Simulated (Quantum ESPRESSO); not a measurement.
# BaS (Fm-3m): phonons against volume, part 2 of 9

Which modes of BaS drive its thermal expansion?

Quantum ESPRESSO 7.5; DFT PBE+D3(BJ), scalar-relativistic, plane waves, GBRV ultrasoft pseudopotentials.

So far. Step 2 (Probe on a coarse mesh): The start is under -0.36 GPa at this level and looks like an insulator or semiconductor on this mesh.

### 3. Relaxation

Phonons are second derivatives about a minimum, so cell and atoms are relaxed first, inside the symmetry of the start.

File relax.in:

```
&control
   calculation = 'vc-relax'
   prefix = 'x'
   outdir = './tmp'
   pseudo_dir = './pseudo'
   tprnfor = .true.
   tstress = .true.
   forc_conv_thr = 2.0d-05
   etot_conv_thr = 1.0d-07
   nstep = 40
/
&system
   ibrav = 0
   nat = 2
   ntyp = 2
   ecutwfc = 40.0
   ecutrho = 240.0
   occupations = 'fixed'
   nbnd = 10
   vdw_corr = 'grimme-d3'
   dftd3_version = 4
   dftd3_threebody = .false.
/
&electrons
   conv_thr = 1.0d-11
   mixing_beta = 0.7
   electron_maxstep = 100
/
&ions
/
&cell
   press_conv_thr = 0.1
/
ATOMIC_SPECIES
 Ba    137.3270  Ba.upf
 S      32.0600  S.upf
CELL_PARAMETERS angstrom
     0.000000000    3.193750000    3.193750000
     3.193750000    0.000000000    3.193750000
     3.193750000    3.193750000    0.000000000
ATOMIC_POSITIONS crystal
 Ba     0.000000000   0.000000000   0.000000000
 S      0.500000000   0.500000000   0.500000000
K_POINTS automatic
 8 8 8 0 0 0
```

The run is started by

```bash
OMP_NUM_THREADS=1 mpirun -n 8 pw.x -nk 8 -in relax.in > relax.out
```

Log:

```text
[banner, memory and clock lines left out]
Program PWSCF v.7.5

     Message from routine setup:
     using ibrav=0 with symmetry is DISCOURAGED, use correct ibrav instead

     G-vector sticks info

     bravais-lattice index     =            0
     lattice parameter (alat)  =       8.5352  a.u.
     unit-cell volume          =     439.6725 (a.u.)^3
     number of atoms/cell      =            2
     number of atomic types    =            2
     number of electrons       =        16.00
     number of Kohn-Sham states=           10
     kinetic-energy cutoff     =      40.0000  Ry
     charge density cutoff     =     240.0000  Ry
     scf convergence threshold =      1.0E-11
     mixing beta               =       0.7000
     number of iterations used =            8  plain     mixing
     energy convergence thresh.=      1.0E-07
     force convergence thresh. =      2.0E-05
     press convergence thresh. =      1.0E-01
     Exchange-correlation=  SLA  PW   PBX  PBC
                           (   1   4   3   4   0   0   0)
     nstep                     =           40

     celldm(1)=   8.535221  celldm(2)=   0.000000  celldm(3)=   0.000000
     celldm(4)=   0.000000  celldm(5)=   0.000000  celldm(6)=   0.000000

     crystal axes: (cart. coord. in units of alat)
               a(1) = (   0.000000   0.707107   0.707107 )
               a(2) = (   0.707107   0.000000   0.707107 )
               a(3) = (   0.707107   0.707107   0.000000 )

     reciprocal axes: (cart. coord. in units 2 pi/alat)
               b(1) = ( -0.707107  0.707107  0.707107 )
               b(2) = (  0.707107 -0.707107  0.707107 )
               b(3) = (  0.707107  0.707107 -0.707107 )

     PseudoPot. # 1 for Ba read from file:
     ./pseudo/Ba.upf
     Pseudo is Ultrasoft + core correction, Zval = 10.0
     Using radial grid of  907 points,  7 beta functions with:
                l(1) =   0
                l(2) =   0
                l(3) =   1
                l(4) =   1
                l(5) =   2
                l(6) =   2
                l(7) =   3
     Q(r) pseudized with  6 coefficients,  rinner =    1.700   1.700   1.700
                                                       1.700   1.700   1.700
                                                       1.700

     PseudoPot. # 2 for S  read from file:
     ./pseudo/S.upf
     Pseudo is Ultrasoft + core correction, Zval =  6.0
     Using radial grid of  907 points,  6 beta functions with:
                l(1) =   0
                l(2) =   0
                l(3) =   1
                l(4) =   1
                l(5) =   2
                l(6) =   2
     Q(r) pseudized with  8 coefficients,  rinner =    1.300   1.300   1.300
                                                       1.300   1.300

     atomic species   valence    mass     pseudopotential
     Ba               10.00   137.32700     Ba( 1.00)
     S                 6.00    32.06000     S ( 1.00)

     48 Sym. Ops., with inversion, found

   Cartesian axes

     site n.     atom                  positions (alat units)
         1        Ba     tau(   1) = (   0.0000000   0.0000000   0.0000000  )
         2        S      tau(   2) = (   0.7071068   0.7071068   0.7071068  )

     DFT-D3 Dispersion Correction (no 3-body):
       Reference C6 values for interpolation:

         atom   Coordination number   C6
         S          0.000           268.01
         S          0.995           261.99
         S          1.990           251.62
         Ba         0.000         11453.98
         Ba         0.980          8343.57
         Ba         1.847          1433.10

       Values used:

         atom   Coordination number  R0_AB[au]  C6      C8
         Ba        13.592            4.896   1433.10 443516.35
         S          5.653            3.128    251.62  12327.25

         Molecular C6 ( Ry / a.u.^6 ) =      2858.37

     number of k points=    29
                       cart. coord. in units 2pi/alat
        k(    1) = (   0.0000000   0.0000000   0.0000000), wk =   0.0039062
        k(    2) = (   0.0883883   0.0883883  -0.0883883), wk =   0.0312500
        k(    3) = (   0.1767767   0.1767767  -0.1767767), wk =   0.0312500
        k(    4) = (   0.2651650   0.2651650  -0.2651650), wk =   0.0312500
        k(    5) = (  -0.3535534  -0.3535534   0.3535534), wk =   0.0156250
        k(    6) = (   0.1767767   0.0000000   0.0000000), wk =   0.0234375
        k(    7) = (   0.2651650   0.0883883  -0.0883883), wk =   0.0937500
        k(    8) = (   0.3535534   0.1767767  -0.1767767), wk =   0.0937500
        k(    9) = (  -0.2651650  -0.4419417   0.4419417), wk =   0.0937500
        k(   10) = (  -0.1767767  -0.3535534   0.3535534), wk =   0.0937500
        k(   11) = (  -0.0883883  -0.2651650   0.2651650), wk =   0.0937500
        k(   12) = (   0.0000000  -0.1767767   0.1767767), wk =   0.0468750
        k(   13) = (   0.3535534   0.0000000   0.0000000), wk =   0.0234375
        k(   14) = (   0.4419417   0.0883883  -0.0883883), wk =   0.0937500
        k(   15) = (  -0.1767767  -0.5303301   0.5303301), wk =   0.0937500
        k(   16) = (  -0.0883883  -0.4419417   0.4419417), wk =   0.0937500
[...]
Dense  grid:    27581 G-vectors     FFT dimensions: (  45,  45,  45)

     Smooth grid:    15065 G-vectors     FFT dimensions: (  36,  36,  36)

     Initial potential from superposition of free atoms

     starting charge      15.9850, renormalised to      16.0000

     negative rho (up, down):  9.501E-02 0.000E+00
     Starting wfcs are   17 randomized atomic wfcs

     per-process dynamical memory:    47.6 Mb

     Self-consistent Calculation

     iteration #  1     ecut=    40.00 Ry     beta= 0.70
     Davidson diagonalization with overlap
     ethr =  1.00E-02,  avg # of iterations =  2.0

     Threshold (ethr) on eigenvalues was too large:
     Diagonalizing with lowered threshold

     Davidson diagonalization with overlap
     ethr =  8.60E-04,  avg # of iterations =  1.0

     negative rho (up, down):  9.066E-02 0.000E+00

     total energy              =     -94.67726969 Ry
     estimated scf accuracy    <       0.13425898 Ry

     iteration #  2     ecut=    40.00 Ry     beta= 0.70
     Davidson diagonalization with overlap
     ethr =  8.39E-04,  avg # of iterations =  2.9

     negative rho (up, down):  8.947E-02 0.000E+00

     total energy              =     -94.71112173 Ry
     estimated scf accuracy    <       0.08110543 Ry

     iteration #  3     ecut=    40.00 Ry     beta= 0.70
     Davidson diagonalization with overlap
     ethr =  5.07E-04,  avg # of iterations =  2.0

     negative rho (up, down):  8.765E-02 0.000E+00

[...]
S          0.995           261.99
         S          1.990           251.62
         Ba         0.000         11453.98
         Ba         0.980          8343.57
         Ba         1.847          1433.10

       Values used:

         atom   Coordination number  R0_AB[au]  C6      C8
         Ba        13.745            4.896   1433.10 443516.35
         S          5.675            3.128    251.62  12327.25

         Molecular C6 ( Ry / a.u.^6 ) =      2858.37

     number of k points=    29
                       cart. coord. in units 2pi/alat
[...]
k(   22) = (   0.3545517   0.1772759  -0.0000000), wk =   0.0937500
        k(   23) = (  -0.2659138  -0.4431897   0.6204655), wk =   0.1875000
        k(   24) = (  -0.1772759  -0.3545517   0.5318276), wk =   0.0937500
        k(   25) = (  -0.1772759  -0.5318276   0.7091035), wk =   0.0937500
        k(   26) = (  -0.0886379  -0.4431897   0.6204655), wk =   0.1875000
        k(   27) = (   0.0000000  -0.3545517   0.5318276), wk =   0.0937500
        k(   28) = (  -0.7091035   0.1772759  -0.0000000), wk =   0.0468750
        k(   29) = (  -0.7091035   0.3545517  -0.0000000), wk =   0.0234375

     Dense  grid:    27317 G-vectors     FFT dimensions: (  45,  45,  45)

     Smooth grid:    15009 G-vectors     FFT dimensions: (  36,  36,  36)

     Initial potential from superposition of free atoms

     starting charge      15.9850, renormalised to      16.0000

[...]
Starting wfcs are   17 randomized atomic wfcs

     per-process dynamical memory:    59.9 Mb

     Self-consistent Calculation

[...]
c_bands:  1 eigenvalues not converged
[...]
total energy              =     -94.72814713 Ry
[...]
iteration #  8     ecut=    40.00 Ry     beta= 0.70
     Davidson diagonalization with overlap
     ethr =  5.24E-10,  avg # of iterations =  3.2

[...]
total energy              =     -94.72814715 Ry
     estimated scf accuracy    <       0.00000020 Ry

     iteration #  9     ecut=    40.00 Ry     beta= 0.70
     Davidson diagonalization with overlap
     ethr =  5.24E-10,  avg # of iterations =  2.0

[...]
total energy              =     -94.72814717 Ry
     estimated scf accuracy    <       0.00000001 Ry

     iteration # 10     ecut=    40.00 Ry     beta= 0.70
     Davidson diagonalization with overlap
     ethr =  8.44E-11,  avg # of iterations =  3.0

     negative rho (up, down):  8.779E-02 0.000E+00

     total energy              =     -94.72814717 Ry
     estimated scf accuracy    <          1.0E-10 Ry

     iteration # 11     ecut=    40.00 Ry     beta= 0.70
     Davidson diagonalization with overlap
     ethr =  6.39E-13,  avg # of iterations =  5.1

     negative rho (up, down):  8.779E-02 0.000E+00

     total energy              =     -94.72814717 Ry
     estimated scf accuracy    <          3.4E-10 Ry

     iteration # 12     ecut=    40.00 Ry     beta= 0.70
     Davidson diagonalization with overlap
     ethr =  6.39E-13,  avg # of iterations =  2.5

     negative rho (up, down):  8.779E-02 0.000E+00

     total energy              =     -94.72814717 Ry
     estimated scf accuracy    <          3.2E-12 Ry

     iteration # 13     ecut=    40.00 Ry     beta= 0.70
     Davidson diagonalization with overlap
     ethr =  1.00E-13,  avg # of iterations =  2.6

     negative rho (up, down):  8.779E-02 0.000E+00

     total energy              =     -94.72814717 Ry
     estimated scf accuracy    <          1.4E-12 Ry

     iteration # 14     ecut=    40.00 Ry     beta= 0.70
     Davidson diagonalization with overlap
     ethr =  1.00E-13,  avg # of iterations =  1.0

     negative rho (up, down):  8.779E-02 0.000E+00

     total energy              =     -94.72814717 Ry
     estimated scf accuracy    <          1.0E-12 Ry

     iteration # 15     ecut=    40.00 Ry     beta= 0.70
     Davidson diagonalization with overlap
     ethr =  1.00E-13,  avg # of iterations =  1.0

     negative rho (up, down):  8.779E-02 0.000E+00

     End of self-consistent calculation

          k = 0.0000 0.0000 0.0000 (  1837 PWs)   bands (ev):

[...]
k = 0.2659 0.2659-0.2659 (  1868 PWs)   bands (ev):

[...]
k = 0.1773 0.0000-0.0000 (  1864 PWs)   bands (ev):

[...]
k = 0.2659 0.0886-0.0886 (  1872 PWs)   bands (ev):

[...]
k = 0.3546 0.1773-0.1773 (  1872 PWs)   bands (ev):

[...]
k = 0.0000-0.1773 0.1773 (  1867 PWs)   bands (ev):

[...]
k = 0.3546 0.0000-0.0000 (  1876 PWs)   bands (ev):

[...]
k = 0.4432 0.0886-0.0886 (  1869 PWs)   bands (ev):

[...]
k =-0.0886-0.4432 0.4432 (  1849 PWs)   bands (ev):

[...]
k = 0.0000-0.3546 0.3546 (  1863 PWs)   bands (ev):

[...]
k = 0.5318 0.0000-0.0000 (  1868 PWs)   bands (ev):

[...]
k =-0.0886-0.6205 0.6205 (  1851 PWs)   bands (ev):

[...]
k =-0.0000-0.5318 0.5318 (  1850 PWs)   bands (ev):

[...]
k =-0.7091-0.0000 0.0000 (  1868 PWs)   bands (ev):

[...]
k = 0.3546 0.1773-0.0000 (  1866 PWs)   bands (ev):

   -19.9451  -5.8362  -5.1756  -5.0875  -3.5347   4.6132   5.2958   5.6913
     9.3777  11.1026

          k =-0.2659-0.4432 0.6205 (  1862 PWs)   bands (ev):

   -19.9320  -5.9659  -5.2288  -5.1210  -3.4242   4.5466   5.0806   5.4616
     9.8525  11.6119

          k =-0.1773-0.3546 0.5318 (  1848 PWs)   bands (ev):

   -19.9265  -6.0168  -5.2386  -5.1461  -3.3829   4.5197   5.1375   5.2209
    10.6503  10.8484

          k =-0.1773-0.5318 0.7091 (  1863 PWs)   bands (ev):

   -19.9270  -5.7628  -5.2511  -5.2219  -3.7560   4.9838   5.3621   5.6769
     8.9262  11.7131

          k =-0.0886-0.4432 0.6205 (  1857 PWs)   bands (ev):

   -19.9215  -5.7563  -5.3622  -5.2443  -3.6702   4.9035   5.3843   5.4795
     9.5857  11.2497

          k = 0.0000-0.3546 0.5318 (  1848 PWs)   bands (ev):

   -19.9236  -5.8530  -5.3548  -5.1879  -3.5336   4.6924   5.2011   5.5131
    10.3743  10.6403

          k =-0.7091 0.1773-0.0000 (  1858 PWs)   bands (ev):

   -19.9196  -5.4967  -5.4579  -5.2820  -3.9548   5.3256   5.4900   5.6912
     8.7660  12.0978

          k =-0.7091 0.3546-0.0000 (  1856 PWs)   bands (ev):

   -19.9194  -5.6118  -5.3910  -5.3910  -3.6952   4.8730   5.5219   5.5219
    10.2535  10.2535

     highest occupied, lowest unoccupied level (ev):     5.9584    8.1321

!    total energy              =     -94.72814717 Ry
     estimated scf accuracy    <          4.1E-14 Ry

     The total energy is the sum of the following terms:
     one-electron contribution =      -4.87563346 Ry
     hartree contribution      =       9.14042433 Ry
     xc contribution           =     -36.28402366 Ry
     ewald contribution        =     -62.66776764 Ry
     DFT-D3 Dispersion         =      -0.04114675 Ry

     convergence has been achieved in  15 iterations

     negative rho (up, down):  8.779E-02 0.000E+00

     Forces acting on atoms (cartesian axes, Ry/au):

     atom    1 type  1   force =     0.00000000    0.00000000   -0.00000000
     atom    2 type  2   force =    -0.00000000    0.00000000    0.00000000

     Total force =     0.000000     Total SCF correction =     0.000000

     Computing stress (Cartesian axis) and pressure

     negative rho (up, down):  8.779E-02 0.000E+00
          total   stress  (Ry/bohr**3)                   (kbar)     P=       -0.00
  -0.00000003  -0.00000000  -0.00000000           -0.00       -0.00       -0.00
  -0.00000000  -0.00000003  -0.00000000           -0.00       -0.00       -0.00
  -0.00000000  -0.00000000  -0.00000003           -0.00       -0.00       -0.00

     XML data file, charge density, pseudopotentials, collected wavefunctions
```

It took 20 s on 8 MPI ranks of Intel Xeon at 2.70GHz, shared host.

The steps of the relaxation:

```tsv
step	energy less that of the first step (eV)	largest force (eV/Å)	volume (Å³)
1	0.0000	0.0000	65.15
2	-0.0003	0.0000	65.03
3	-0.0005	0.0000	64.84
4	-0.0006	0.0000	64.60
5	-0.0006	0.0000	64.60
6	-0.0005	0.0000	64.60
```

```tsv
conventional cell, symmetrised	before	after	change
a (Å)	6.388	6.370	-0.3 %
b (Å)	6.388	6.370	-0.3 %
c (Å)	6.388	6.370	-0.3 %
volume (Å³/atom)	32.58	32.30	-0.8 %
```

Final coordinates:

```cif
data_structure
_symmetry_space_group_name_H-M 'P 1'
_symmetry_Int_Tables_number 1
_cell_length_a 4.5039
_cell_length_b 4.5039
_cell_length_c 4.5039
_cell_angle_alpha 60.000
_cell_angle_beta 60.000
_cell_angle_gamma 60.000
_cell_volume 64.60
loop_
_atom_site_label
_atom_site_type_symbol
_atom_site_fract_x
_atom_site_fract_y
_atom_site_fract_z
_atom_site_occupancy
Ba1 Ba 0.00000 0.00000 0.00000 1
S2 S 0.50000 0.50000 0.50000 1
```

This step gave:

* volume per atom: 32.30 Å³
* pressure: 0 GPa
* gap on the k-mesh: 2.174 eV

After the last step pw.x solved the final cell once more on a basis chosen for it, which moves the energy without moving the atoms.

[end of part 2 of 9]

[Logs are printed without paths, hosts, clocks, repeated set-up lines and the standing remarks that a program may print on its own settings, such as how far it seeks lower states.]

[Hosts, paths, dates, database ids (printed as entryN), source tags and the programs' standing remarks are cut or masked in the printed files.]

[A step with changed settings may run another functional than the one named; its input shows which.]

[Of the runs on displaced cells, only some may be shown.]
